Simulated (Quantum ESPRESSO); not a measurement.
## NaCrO2: orders under biaxial strain

Wanted: the trend of the moments of NaCrO2 with biaxial strain.

Main program and level: Quantum ESPRESSO 7.5; PBE with U = 3.5 eV on Cr d (ortho-atomic projectors); plane waves with GBRV 1.5 PBE potentials, no spin-orbit coupling.

## Step 1: Set-up

Symmetry: R-3m, No. 166, trigonal system. The conventional cell has a = 2.973 Å, b = 2.973 Å, c = 15.965 Å, α = 90.00°, β = 90.00°, γ = 120.00°. Na has 6 O at 2.35 Å nearest. Nearest to Cr lie 6 O at 2.01 Å. O has 3 Cr at 2.01 Å and 3 Na at 2.35 Å nearest. Farther neighbours and most contacts between anions are not listed.

The cell comes from Materials Project 2023-11-01, a database of computed structures, and need not be the stable phase.

## Step 2: Biaxial 0.96, ferro +

Lengths in the Cartesian xy plane scale by the factor; z is kept. Atoms keep their fractional places. Seeded atoms are those given a starting moment.

pw.in reads:

```
&CONTROL
  calculation = 'scf'
  prefix = 'pwscf'
  outdir = './tmp'
  pseudo_dir = './pseudo'
  disk_io = 'nowf'
  tprnfor = .true.
  tstress = .true.
/
&SYSTEM
  ibrav = 0
  celldm(1) = 8
  nat = 4
  ntyp = 3
  ecutwfc = 40
  ecutrho = 280
  nbnd = 27
  occupations = 'smearing'
  smearing = 'fd'
  degauss = 0.00367493
  nspin = 2
  starting_magnetization(1) = 0
  starting_magnetization(2) = 0.2143
  starting_magnetization(3) = 0
/
&ELECTRONS
  conv_thr = 8d-09
  electron_maxstep = 150
  mixing_beta = 0.3
/
ATOMIC_SPECIES
Na     22.9898 na_pbe_v1.5.uspp.F.UPF
Cr     51.9961 cr_pbe_v1.5.uspp.F.UPF
O      15.9990 o_pbe_v1.2.uspp.F.UPF
CELL_PARAMETERS alat
   0.3370326543270    0.1945859305322    1.2570930612542
  -0.3370326543270    0.1945859305322    1.2570930612542
   0.0000000000000   -0.3891718610644    1.2570930612542
ATOMIC_POSITIONS crystal
Na      0.5000000000    0.5000000000    0.5000000000
Cr      0.0000000000    0.0000000000    0.0000000000
O       0.2671962800    0.2671962800    0.2671962800
O       0.7328037200    0.7328037200    0.7328037200
K_POINTS automatic
8 8 8 0 0 0
HUBBARD {ortho-atomic}
U Cr-3d 3.5000
```

Launch:

```console
$ OMP_NUM_THREADS=1 mpirun -n 4 pw.x -nk 4 -in pw.in > pw.out
```

Output:

```text
Program PWSCF v.7.5 starts

     Message from routine setup:
     using ibrav=0 with symmetry is DISCOURAGED, use correct ibrav instead

     K-points division:     npool     =       4
     Subspace diagonalization in iterative solution of the eigenvalue problem:

     bravais-lattice index     =            0
     lattice parameter (alat)  =       8.0000  a.u.
     unit-cell volume          =     253.2632 (a.u.)^3
     number of atoms/cell      =            4
     number of atomic types    =            3
     number of electrons       =        35.00
     number of Kohn-Sham states=           27
     kinetic-energy cutoff     =      40.0000  Ry
     charge density cutoff     =     280.0000  Ry
     scf convergence threshold =      8.0E-09
     mixing beta               =       0.3000
     number of iterations used =            8  plain     mixing
     Exchange-correlation= SLA  PW   PBE  PBE
                           (   1   4   3   4   0   0   0)
     Hubbard projectors: ortho-atomic
     Hubbard parameters of DFT+U (Dudarev formulation) in eV:
     U(Cr-3d) =  3.5000

     Internal variables: lda_plus_u =T, lda_plus_u_kind = 0

     Internal variables: orbital_resolved =F, hub_pot_fix =F, apply_U = F

     celldm(1)=   8.000000  celldm(2)=   0.000000  celldm(3)=   0.000000
     celldm(4)=   0.000000  celldm(5)=   0.000000  celldm(6)=   0.000000

     crystal axes: (cart. coord. in units of alat)
               a(1) = (   0.337033   0.194586   1.257093 )
               a(2) = (  -0.337033   0.194586   1.257093 )
               a(3) = (   0.000000  -0.389172   1.257093 )

     reciprocal axes: (cart. coord. in units 2 pi/alat)
               b(1) = (  1.483536  0.856520  0.265162 )
               b(2) = ( -1.483536  0.856520  0.265162 )
               b(3) = (  0.000000 -1.713039  0.265162 )

     PseudoPot. # 1 for Na read from file:
     na_pbe_v1.5.uspp.F.UPF
     Pseudo is Ultrasoft, Zval =  9.0

     PseudoPot. # 2 for Cr read from file:
     cr_pbe_v1.5.uspp.F.UPF
     Pseudo is Ultrasoft + core correction, Zval = 14.0

     PseudoPot. # 3 for O  read from file:
     o_pbe_v1.2.uspp.F.UPF
     Pseudo is Ultrasoft + core correction, Zval =  6.0

     atomic species   valence    mass     pseudopotential
     Na                9.00    22.98980     Na( 1.00)
     Cr               14.00    51.99610     Cr( 1.00)
     O                 6.00    15.99900     O ( 1.00)

     Starting magnetic structure
     atomic species   magnetization
     Na              0.000
     Cr              0.214
     O               0.000

     12 Sym. Ops., with inversion, found

   Cartesian axes

     site n.     atom                  positions (alat units)
         1        Na     tau(   1) = (   0.0000000   0.0000000   1.8856396  )
         2        Cr     tau(   2) = (   0.0000000   0.0000000   0.0000000  )
         3        O      tau(   3) = (  -0.0000000  -0.0000000   1.0076718  )
         4        O      tau(   4) = (  -0.0000000   0.0000000   2.7636074  )

     number of k points=    65  Fermi-Dirac smearing, width (Ry)=  0.0037
                       cart. coord. in units 2pi/alat
        k(    1) = (   0.0000000   0.0000000   0.0000000), wk =   0.0019531
        k(    2) = (   0.0000000  -0.2141299   0.0331453), wk =   0.0117188
        k(    3) = (   0.0000000  -0.4282598   0.0662905), wk =   0.0117188
        k(    4) = (   0.0000000  -0.6423897   0.0994358), wk =   0.0117188
        k(    5) = (   0.0000000   0.8565196  -0.1325810), wk =   0.0058594
        [... 60 further k-points ...]

     Dense  grid:    20021 G-vectors     FFT dimensions: (  60,  60,  60)

     Smooth grid:     8621 G-vectors     FFT dimensions: (  45,  45,  45)

     Check: negative core charge=   -0.000006
     Generating pointlists ...
     new r_m :   0.2241 (alat units)  1.7929 (a.u.) for type    1
     new r_m :   0.1907 (alat units)  1.5254 (a.u.) for type    2
     new r_m :   0.1907 (alat units)  1.5254 (a.u.) for type    3

     Initial potential from superposition of free atoms

     starting charge      33.9937, renormalised to      35.0000

     negative rho (up, down):  7.952E-04 5.084E-04

     STARTING HUBBARD OCCUPATIONS:

     =================== HUBBARD OCCUPATIONS ===================
     ------------------------ ATOM    2 ------------------------
     Tr[ns(  2)] (up, down, total) =   3.40000  0.00000  3.40000
     Atomic magnetic moment for atom   2 =   3.40000
     [... lines left out ...]
     Number of occupied Hubbard levels =    3.4000

     Atomic wfc used for Hubbard projectors are orthogonalized

     Starting wfcs are   23 randomized atomic wfcs +    4 random wfcs

     Self-consistent Calculation

     iteration #  1     ecut=    40.00 Ry     beta= 0.30
     Davidson diagonalization with overlap
     ethr =  1.00E-02,  avg # of iterations =  5.4

     =================== HUBBARD OCCUPATIONS ===================
     ------------------------ ATOM    2 ------------------------
     Tr[ns(  2)] (up, down, total) =   3.47363  0.40941  3.88305
     Atomic magnetic moment for atom   2 =   3.06422
     [... lines left out ...]
     Number of occupied Hubbard levels =    3.8830

     negative rho (up, down):  2.908E-04 1.149E-03

     total energy              =    -335.43239360 Ry
     estimated scf accuracy    <       0.93770642 Ry

     total magnetization       =     3.00 Bohr mag/cell
     absolute magnetization    =     3.17 Bohr mag/cell

     iteration #  2     ecut=    40.00 Ry     beta= 0.30
     Davidson diagonalization with overlap
     ethr =  2.68E-03,  avg # of iterations =  1.8

     negative rho (up, down):  7.529E-05 1.766E-03

     total energy              =    -335.52880543 Ry
     estimated scf accuracy    <       0.12669407 Ry

     total magnetization       =     3.00 Bohr mag/cell
     absolute magnetization    =     3.11 Bohr mag/cell

     [... further iterations left out ...]

     iteration # 11     ecut=    40.00 Ry     beta= 0.30
     Davidson diagonalization with overlap
     ethr =  1.00E-09,  avg # of iterations =  2.0

     negative rho (up, down):  0.000E+00 4.271E-03

     total energy              =    -335.54647739 Ry
     estimated scf accuracy    <       0.00000007 Ry

     total magnetization       =     3.00 Bohr mag/cell
     absolute magnetization    =     3.08 Bohr mag/cell

     iteration # 12     ecut=    40.00 Ry     beta= 0.30
     Davidson diagonalization with overlap
     ethr =  2.08E-10,  avg # of iterations =  2.0

     negative rho (up, down):  0.000E+00 4.271E-03

     Magnetic moment per site  (integrated on atomic sphere of radius R)
     atom   1 (R=0.224)  charge=  7.9926  magn=  0.0009
     atom   2 (R=0.191)  charge= 10.8726  magn=  2.4366
     atom   3 (R=0.191)  charge=  5.4978  magn=  0.0075
     atom   4 (R=0.191)  charge=  5.4978  magn=  0.0075

     End of self-consistent calculation

     =================== HUBBARD OCCUPATIONS ===================
     ------------------------ ATOM    2 ------------------------
     Tr[ns(  2)] (up, down, total) =   3.58865  0.61541  4.20406
     Atomic magnetic moment for atom   2 =   2.97324
     [... lines left out ...]
     Number of occupied Hubbard levels =    4.2041

     Number of k-points >= 100: set verbosity='high' to print the bands.

     the Fermi energy is    12.5700 ev

!    total energy              =    -335.54647767 Ry
     estimated scf accuracy    <          3.7E-09 Ry
     smearing contrib. (-TS)   =      -0.00000000 Ry
     internal energy E=F+TS    =    -335.54647767 Ry

     The total energy is F=E-TS. E is the sum of the following terms:
     one-electron contribution =    -157.81481758 Ry
     hartree contribution      =      97.71455205 Ry
     xc contribution           =     -51.97952341 Ry
     ewald contribution        =    -223.59044116 Ry
     Hubbard energy            =       0.12375243 Ry

     total magnetization       =     3.00 Bohr mag/cell
     absolute magnetization    =     3.08 Bohr mag/cell

     convergence has been achieved in  12 iterations

     negative rho (up, down):  0.000E+00 4.271E-03

     Forces acting on atoms (cartesian axes, Ry/au):

     atom    1 type  1   force =     0.00000000    0.00000000   -0.00000000
     atom    2 type  2   force =    -0.00000000   -0.00000000   -0.00000000
     atom    3 type  3   force =     0.00000000    0.00000000   -0.03495390
     atom    4 type  3   force =     0.00000000    0.00000000    0.03495390

     Total force =     0.049432     Total SCF correction =     0.000098

     Computing stress (Cartesian axis) and pressure

     negative rho (up, down):  0.000E+00 4.271E-03
          total   stress  (Ry/bohr**3)                   (kbar)     P=      268.86
   0.00219533   0.00000000  -0.00000000          322.94        0.00       -0.00
  -0.00000000   0.00219532   0.00000000           -0.00      322.94        0.00
  -0.00000000   0.00000000   0.00109237           -0.00        0.00      160.69

=------------------------------------------------------------------------------=
   JOB DONE.
=------------------------------------------------------------------------------=
```

Wall time 68 s (4 MPI ranks of Arm Neoverse V1, shared host); peak memory 0.55 GiB.

Spin moment in the atom's sphere by atom:

```csv
atom,spin moment in the atom's sphere (μB)
Na1,0.00
Cr2,2.44
O3,0.01
O4,0.01
```

Read from the output:

```
smearing term TS       : 2.74e-15 eV
pressure               : 26.89 GPa
magnetization          : 3 μB
absolute magnetization : 3.078 μB
final state            : ferromagnetic
```

## Step 3: Biaxial 0.96, antiferro q=(1/2,1/2,1/2) +-

The wavevector q is in fractions of the reciprocal vectors of the crystal's primitive cell, as the cells of these inputs are built from it; moments change sign between cells as cos(2π q·R).

pw.in reads:

```
&CONTROL
  calculation = 'scf'
  prefix = 'pwscf'
  outdir = './tmp'
  pseudo_dir = './pseudo'
  disk_io = 'nowf'
  tprnfor = .true.
  tstress = .true.
/
&SYSTEM
  ibrav = 0
  celldm(1) = 8
  nat = 8
  ntyp = 4
  ecutwfc = 40
  ecutrho = 280
  nbnd = 47
  occupations = 'smearing'
  smearing = 'fd'
  degauss = 0.00367493
  nspin = 2
  starting_magnetization(1) = 0
  starting_magnetization(2) = 0.2143
  starting_magnetization(3) = -0.2143
  starting_magnetization(4) = 0
/
&ELECTRONS
  conv_thr = 1.6d-08
  electron_maxstep = 150
  mixing_beta = 0.3
/
ATOMIC_SPECIES
Na     22.9898 na_pbe_v1.5.uspp.F.UPF
Cr1    51.9961 cr_pbe_v1.5.uspp.F.UPF
Cr2    51.9961 cr_pbe_v1.5.uspp.F.UPF
O      15.9990 o_pbe_v1.2.uspp.F.UPF
CELL_PARAMETERS alat
   0.6740653086540    0.3891718610644    2.5141861225084
   0.0000000000000    0.3891718610644    2.5141861225084
   0.3370326543270   -0.1945859305322    2.5141861225084
ATOMIC_POSITIONS crystal
Na      0.7500000000    0.5000000000    0.5000000000
Na      0.2500000000    0.5000000000    0.5000000000
Cr1     0.0000000000    0.0000000000    0.0000000000
Cr2     0.5000000000    0.0000000000    0.0000000000
O       0.8664018600    0.2671962800    0.2671962800
O       0.3664018600    0.2671962800    0.2671962800
O       0.6335981400    0.7328037200    0.7328037200
O       0.1335981400    0.7328037200    0.7328037200
K_POINTS automatic
4 8 8 0 0 0
HUBBARD {ortho-atomic}
U Cr1-3d 3.5000
U Cr2-3d 3.5000
```

Output:

```text
     [... lines left out ...]
Program PWSCF v.7.5 starts
     [... lines left out ...]
     number of atoms/cell      =            8
     [... lines left out ...]
     number of electrons       =        70.00
     number of Kohn-Sham states=           47
     kinetic-energy cutoff     =      40.0000  Ry
     charge density cutoff     =     280.0000  Ry
     scf convergence threshold =      1.6E-08
     [... lines left out ...]
     12 Sym. Ops., with inversion, found
     [... lines left out ...]
     number of k points=    35  Fermi-Dirac smearing, width (Ry)=  0.0037
     [... lines left out ...]
     iteration # 13     ecut=    40.00 Ry     beta= 0.30
     [... lines left out ...]
     Magnetic moment per site  (integrated on atomic sphere of radius R)
     atom   1 (R=0.224)  charge=  7.9925  magn= -0.0000
     atom   2 (R=0.224)  charge=  7.9925  magn= -0.0000
     atom   3 (R=0.191)  charge= 10.8725  magn=  2.4361
     atom   4 (R=0.191)  charge= 10.8725  magn= -2.4361
     atom   5 (R=0.191)  charge=  5.4976  magn= -0.0069
     atom   6 (R=0.191)  charge=  5.4976  magn=  0.0069
     atom   7 (R=0.191)  charge=  5.4976  magn=  0.0069
     atom   8 (R=0.191)  charge=  5.4976  magn= -0.0069
     [... lines left out ...]
     Tr[ns(  3)] (up, down, total) =   3.58831  0.61578  4.20409
     [... lines left out ...]
     Tr[ns(  4)] (up, down, total) =   0.61579  3.58831  4.20410
     [... lines left out ...]
     the Fermi energy is    12.2097 ev
!    total energy              =    -671.09297372 Ry
     estimated scf accuracy    <          3.5E-09 Ry
     smearing contrib. (-TS)   =      -0.00000000 Ry
     [... lines left out ...]
     total magnetization       =     0.00 Bohr mag/cell
     absolute magnetization    =     6.15 Bohr mag/cell
     convergence has been achieved in  13 iterations
     [... lines left out ...]
     Total force =     0.069880     Total SCF correction =     0.000104
     [... lines left out ...]
          total   stress  (Ry/bohr**3)                   (kbar)     P=      268.48
     [... lines left out ...]
```

Run time: 11 min. Hardware: 4 MPI ranks; peak memory 2.6 GiB; 44 min of CPU time.

Spin moment in the atom's sphere by atom:

```csv
atom,spin moment in the atom's sphere (μB)
Na1,0.00
Na2,0.00
Cr3,2.44
Cr4,-2.44
O5,-0.01
O6,0.01
O7,0.01
O8,-0.01
```

This step gave:

```yaml
smearing_term_ts: 1.94e-14 eV
pressure: 26.85 GPa
magnetization: 0 μB
absolute_magnetization: 6.146 μB
final_state: antiferromagnetic
```

(Continued in part 2 of 2.)

[Logs and program files are shortened in this print: banners, set-up blocks, solver, clock and traceback lines can be left out without a mark of their own.]

[Logs are printed without paths, hosts, clocks, repeated set-up lines and the standing remarks that a program may print on its own settings, such as how far it seeks lower states.]

[Hosts, paths, dates, database ids (printed as entryN), source tags and the programs' standing remarks are cut or masked in the printed files.]

[Where a cell is said to come from a database of computed structures, the database is the Materials Project.]
